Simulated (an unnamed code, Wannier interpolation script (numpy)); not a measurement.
# MnV: Hall response under strain, part 2 of 3

How sensitive is the Hall response of MnV to the lattice?

unnamed code; PBE, plane waves, spinors with spin–orbit coupling; Wannier interpolation.

So far. Step 5 (Self-consistent run, the unnamed code): The largest moment ends at 0.53 μB, far under the largest typed one. Step 6 (Overlaps and projections): The run wrote the overlaps, projections and energies for the next step.

### Step 7. Sums over the zone

Level of this step: Wannier interpolation of PBE plane-wave DFT on spinors with spin-orbit coupling, norm-conserving fully relativistic potentials; rigid bands, intrinsic parts; majority spin along the axis (Wannier interpolation script (numpy)).

The script again builds its own model from the overlaps and sums it.

berry.in reads:

```
seed = w
model = projections
fermi_energy = 17.63203
temperature = 300
threads = 2
electrons = 12
moments = -0.000 -0.000 0.531  -0.000 0.000 -0.260
meshes = 18 18 12  36 36 24  48 48 32
reduce_mesh = true
outer_window = 9.99 62.25
frozen_window = 9.99 20.63
subspace_iterations = 15
spread_steps = 150
start = atomic
l_leaves_out = 2 5  # p shells of the metals
broadening = 0.1
plane = -0.5 -0.0 -0.5  1 0 0  0 0 1
plane_points = 61
node_window = 0.2
node_mesh = 14
tight_binding_limit = true
bands_file = bands.tsv
path = 0 0 0  -0.5 0.5 0  -0.36926508 0.63073492 0  0.36926508 0.36926508 0  0 0 0  0 0 0.5
check_window = 1.5
```

On the command line:

```sh
$ python berry.py berry.in
```

Numbers of over 12 decimals in the logs are rounded to 6 here.

The program printed:

```text
Wannier interpolation of Berry-phase quantities

 bands 88, functions 36, k-points 144 (6 6 4), neighbours 8
 states in the outer window: 58 to 71; frozen: 18 to 24
 subspace: Omega_I = 24.4267 A^2 after 15 iterations; least singular value of the projections 4.79e-02; spread descent 46 steps; share on the trial orbitals 0.9896
 total spread 39.5280 A^2
   n      centre (A)                     spread (A^2)
   1    0.0000    0.0000    0.0000     1.4847
   2    0.0000    0.0000    0.0000     1.4911
   3    0.0000    0.0000    0.0000     1.7708
   4    0.0000    0.0000    0.0000     1.7842
   5    0.0000    0.0000    0.0000     1.7289
   6    0.0000    0.0000    0.0000     1.7433
[...]
sums are averaged over 8 operations of the point group (4 with time reversal)
 Fermi level of the model for 12 electrons at 300 K: 17.6422 eV (+10 meV from the typed one)

 bands on the path within 1.5 eV of the Fermi level: miss against the run's own, r.m.s. 10.0 meV, largest 71 meV (1330 levels)
 model ready after 21 s

 anomalous Hall conductivity at the Fermi level (S/cm)
   mesh            T = 0: yz          zx          xy    |  T: yz          zx          xy       seconds   points summed
   18   18   12          0.0         0.0       -68.0  |         0.0         0.0      -137.6       5.3      3888
   36   36   24          0.0         0.0      -124.4  |         0.0         0.0      -127.4       9.4      7488
   48   48   32          0.0         0.0      -154.2  |         0.0         0.0      -140.3      18.9     15120
 mesh 18 18 12: spin Hall z:xy x:yz y:zx    -100.6    -245.5    -132.3; orbital    4425.2    3013.7    5095.4; Nernst   0.000   0.000   2.849
 mesh 36 36 24: spin Hall z:xy x:yz y:zx    -117.8    -222.8    -144.1; orbital    4421.5    3076.1    5236.8; Nernst   0.000   0.000  -0.816
 mesh 48 48 32: spin Hall z:xy x:yz y:zx    -107.4    -210.4    -221.0; orbital    4414.2    3102.1    5197.6; Nernst   0.000   0.000   0.222
 without the off-diagonal position elements, mesh 36 36 24, at T:         0.0         0.0      -126.7
 largest part removed by the averaging on the shifted mesh 18 18 12 (noise of model and mesh): ahc 23, shc 56, ohc 137

 at the Fermi level, T = 300 K: states below 11.998, density of states 1.896 /eV a cell
 anomalous Nernst conductivity yz zx xy (A/(m K)):     0.000     0.000     0.222
 plasma energies xx yy zz (eV):    5.385    5.651    5.747
 spin moment of the model (muB):    0.000    0.000    0.265
 orbital moment about the atoms (muB):   0.0000   0.0000   0.0172
 spin Hall conductivity ((hbar/e) S/cm); rows current, columns field
   x         0.0        0.0        0.0
             0.0        0.0     -210.4
             0.0      270.2        0.0
   y         0.0        0.0      365.9
             0.0        0.0        0.0
          -221.0        0.0        0.0
   z         0.0     -107.4        0.0
           137.0        0.0        0.0
             0.0        0.0        0.0
 orbital (atom-centred) Hall conductivity ((hbar/e) S/cm); rows current, columns field
   x         0.0        0.0        0.0
             0.0        0.0     3102.1
             0.0    -4629.8        0.0
   y         0.0        0.0    -4838.7
             0.0        0.0        0.0
          5197.6        0.0        0.0
   z         0.0     4414.2        0.0
         -4240.8        0.0        0.0
             0.0        0.0        0.0
[...]
curvature map on 61 x 61 points: largest |Omega| x y z (A^2)        6.0       12.8       64.5

 touching points of neighbouring bands within 0.2 eV: 40 found (11 s; the search isn't exhaustive)
    k (fractional)              lower band  E-EF (eV)  Chern number
   0.0043  -0.1346   0.0000       12      -0.071 line or unresolved
  -0.1346   0.0043   0.0000       12      -0.071 line or unresolved
  -0.1233  -0.0155   0.1320       13      -0.125 line or unresolved
  -0.0155  -0.1233   0.1320       13      -0.125 line or unresolved
   0.0829   0.0829   0.0987       14       0.074       -1
   0.0000   0.0000   0.1554       13       0.117 line or unresolved
   0.0115   0.3602  -0.5000       11       0.011 line or unresolved
   0.3602   0.0115  -0.5000       11       0.011 line or unresolved
   0.1394  -0.0136   0.0000       13      -0.042 line or unresolved
  -0.0136   0.1394   0.0000       13      -0.042 line or unresolved
   0.1410  -0.0187   0.0000       13      -0.030 line or unresolved
  -0.0187   0.1410   0.0000       13      -0.030 line or unresolved
   0.0078  -0.1378   0.0000       13      -0.055 line or unresolved
  -0.1378   0.0078   0.0000       13      -0.055 line or unresolved
   0.1552  -0.0586   0.0000       13       0.074 line or unresolved
  -0.0586   0.1552   0.0000       13       0.074 line or unresolved
  -0.1541   0.0878   0.2836       14       0.040 line or unresolved
   0.0878  -0.1541   0.2836       14       0.040 line or unresolved
   0.0656   0.0658   0.1393       14       0.131 line or unresolved
  -0.0155  -0.1233  -0.1320       13      -0.125 line or unresolved
  -0.1233  -0.0155  -0.1320       13      -0.125 line or unresolved
  -0.2864  -0.2810   0.0000       12       0.189 line or unresolved
   0.0878  -0.1541  -0.2836       14       0.040 line or unresolved
  -0.1541   0.0878  -0.2836       14       0.040 line or unresolved
  -0.2659   0.0049   0.0000       13       0.138 line or unresolved
   0.0049  -0.2659   0.0000       13       0.138 line or unresolved
  -0.1352   0.2203  -0.5000       15       0.049 line or unresolved
   0.2203  -0.1352  -0.5000       15       0.049 line or unresolved
  -0.1623   0.2786  -0.5000       15       0.192 line or unresolved
   0.2786  -0.1623  -0.5000       15       0.192 line or unresolved
   0.0070   0.0070   0.3848       14       0.087       +1
   0.0070   0.0070  -0.3848       14       0.087       -1
   0.1541  -0.0878  -0.2836       14       0.040 line or unresolved
  -0.0878   0.1541  -0.2836       14       0.040 line or unresolved
  -0.0070  -0.0070  -0.3848       14       0.087       -1
   0.1579  -0.2706   0.5000       15       0.168 line or unresolved
  -0.2706   0.1579   0.5000       15       0.168 line or unresolved
   0.0000   0.0000  -0.1554       13       0.117 line or unresolved
   0.0926   0.0926  -0.1072       13      -0.066 line or unresolved
  -0.1371   0.0047   0.0000       13      -0.061 line or unresolved

 done after 77 s
```

It took 78 s on 2 threads of Arm Neoverse V2, shared host; peak memory 0.72 GiB.

The model follows the run's bands within 1.5 eV of the Fermi energy to 10 meV r.m.s. and 71 meV at worst, inside the 50 and 400 meV that were set as limits.

On the meshes from coarse to fine the Hall conductivity along the spin axis at 300 K reads -138, -127 and -140 S/cm. The last step changes it by about 9 %.

On the meshes from coarse to fine the spin Hall component z:xy at 300 K reads -101, -118 and -107 (hbar/e) S/cm. The last step changes it by about 10 %.

### Step 8. The state with spin–orbit coupling, the unnamed code

The cell is changed (volume strain +0.030, counted from the unstrained cell), and the chain is run anew.

Starting order: parallel moments, majority spin along (0.00, 0.00, 1.00).

The cell differs from the one that the last finished run ended in (a 2.582 → 2.557 Å, b 2.582 → 2.557 Å, c 4.047 → 4.008 Å).

input.yaml reads:

```yaml
crystal:
  lattice:
    - [1.45336762, -2.10420883, 0.0]
    - [1.45336762, 2.10420883, 0.0]
    - [0.0, 0.0, 4.00842683]
  atoms:
    - { symbol: Mn, position: [0.0, 0.0, 0.0], spin: 3.5, spin_axis: [0.0, 0.0, 1.0] }
    - { symbol: V, position: [0.5, 0.5, 0.5] }
kpoints:
  mp_grid: { grid: [9, 9, 5] }
  band_path:
    path:
      - [0.0, 0.0, 0.0]
      - [-0.5, 0.5, 0.0]
      - [-0.3692650766, 0.6307349234, 0.0]
      - [0.3692650766, 0.3692650766, 0.0]
      - [0.0, 0.0, 0.0]
      - [0.0, 0.0, 0.5]
    npoints: 15
scf:
  occupations: { method: fermi_dirac, width: 0.05 }
  n_extra_bands: 26
  max_iter: 120
hamiltonian:
  xc: pbe
  pseudopotentials: { kind: nc_fr }
magnetization:
  noncollinear: true
  spin_orbit: true
basis:
  ecutwfc: 1040.0
output:
  write_bands: true
  eigenvalues: true
checkpoint:
  write: ck
```

On the command line:

```sh
$ dft run input.yaml --threads 2 --pin off --max-ram 5120MiB --backend cpu --events-out ev --progress --plain --runs-dir out
```

The program printed:

```text
[...]
Crystal: 2 atoms, lattice volume = 24.517 Å³
Basis set: ecut = 1040 eV, 1877 PW (Γ)
Bands: 54, of which v1, the nominal top of the filled ones, is band 28 counted from 1 (27 counted from 0)
Symmetry: 4 space group operations + 4 with time reversal
[...]
k-points: 75 of 405 (time reversal used)
[...]
k-point 0: bands = [... 24 lower, 17.3580, 17.5189, 17.9705, 18.0314, 18.5546, 18.7925, 18.9095, 19.0304, ... 22 higher]
  k-point 1: bands = [... 24 lower, 17.5518, 17.5718, 17.8148, 17.8911, 18.2563, 18.4611, 18.5360, 18.8895, ... 22 higher]
  k-point 2: bands = [... 24 lower, 17.4837, 17.6153, 17.8020, 17.8266, 18.0152, 18.2520, 18.3051, 18.4962, ... 22 higher]
  k-point 74: bands = [... 24 lower, 17.0766, 17.2702, 18.1288, 18.3393, 18.9303, 18.9453, 19.5217, 19.5916, ... 22 higher]
[key lines of the parts left out:]
SCF converged after 29 iterations
Magnetization: |M| = 0.1446 μB,  M = (-0.0000, -0.0000, +0.1446) μB
Free energy (F): -4971.781086 eV
Fermi energy:    18.252252 eV
```

Run time: 1.9 min. Hardware: 2 threads; peak memory 0.68 GiB.

Read from the output:

```
Fermi energy  : 18.25 eV
magnetization : 0.1446 μB
```

The largest moment ends at 0.27 μB, far under the largest typed one.

### Step 9. The Wannier set

The Wannier step is made anew for this run.

Trial orbitals: Mn 4s, Mn 4p, Mn 3d, V 4s, V 4p and V 3d (36 spinor functions). The windows are counted from the Fermi energy of the run before: outer to 46.8 eV above it, frozen to 3.0 eV.

input.yaml, the sections that differ from step 8:

```yaml
kpoints:
  mp_grid: { grid: [9, 9, 5] }
checkpoint:
  read: ck
  post_process_only: true
output:
  wannier:
    kmesh: [6, 6, 4]
    projections:
      - { species: Mn, l: s, shell: 4 }
      - { species: Mn, l: p, shell: 4 }
      - { species: Mn, l: d, shell: 3 }
      - { species: V, l: s, shell: 4 }
      - { species: V, l: p, shell: 4 }
      - { species: V, l: d, shell: 3 }
    seedname: w
    disentanglement: { window: [10.5, 65.05], frozen_window: [10.5, 21.25] }
# crystal, scf, hamiltonian, magnetization, basis: as in step 8
```

The program printed:

```text
[...]
Mn: the file doesn't list 4p, so it is added from the neutral free atom
V: the file doesn't list 4p, so it is added from the neutral free atom
[...]
Crystal: 2 atoms, lattice volume = 24.517 Å³
Basis set: ecut = 1040 eV, 1877 PW (Γ)
Bands: 54, of which v1, the nominal top of the filled ones, is band 28 counted from 1 (27 counted from 0)
Symmetry: 4 space group operations + 4 with time reversal
[...]
--- Band table (eV; the first three rows and the last of 75) ---
  k-point 0: bands = [... 24 lower, 17.3580, 17.5189, 17.9705, 18.0314, 18.5546, 18.7925, 18.9095, 19.0304, ... 22 higher]
  k-point 1: bands = [... 24 lower, 17.5518, 17.5718, 17.8148, 17.8911, 18.2563, 18.4611, 18.5360, 18.8895, ... 22 higher]
  k-point 2: bands = [... 24 lower, 17.4837, 17.6153, 17.8020, 17.8266, 18.0152, 18.2520, 18.3051, 18.4962, ... 22 higher]
  k-point 74: bands = [... 24 lower, 17.0766, 17.2702, 18.1288, 18.3393, 18.9303, 18.9453, 19.5217, 19.5916, ... 22 higher]
[key lines of the parts left out:]
Magnetization: |M| = 0.1446 μB,  M = (+0.0000, -0.0000, +0.1446) μB
Free energy (F): -4971.781086 eV
Fermi energy:    18.252252 eV
```

Wall time 2.9 min (2 threads); peak memory 1.8 GiB; 5.8 min of CPU time.

The run warns that some states missed the solver's threshold; the test on the path below shows whether that reached the model.

The run wrote the overlaps, projections and energies for the next step.

(Part 2 of 3 ends here.)

[Logs and program files are shortened in this print: banners, set-up blocks, solver, clock and traceback lines can be left out without a mark of their own.]

[Logs are printed without paths, hosts, clocks, repeated set-up lines and the standing remarks that a program may print on its own settings, such as how far it seeks lower states.]

[Hosts, paths, dates, database ids (printed as entryN), source tags and the programs' standing remarks are cut or masked in the printed files.]

[Where a cell is said to come from a database of computed structures, the database is the Materials Project.]

[Lattice constants of own cells that a recipe calls measured were typed without a cited source.]
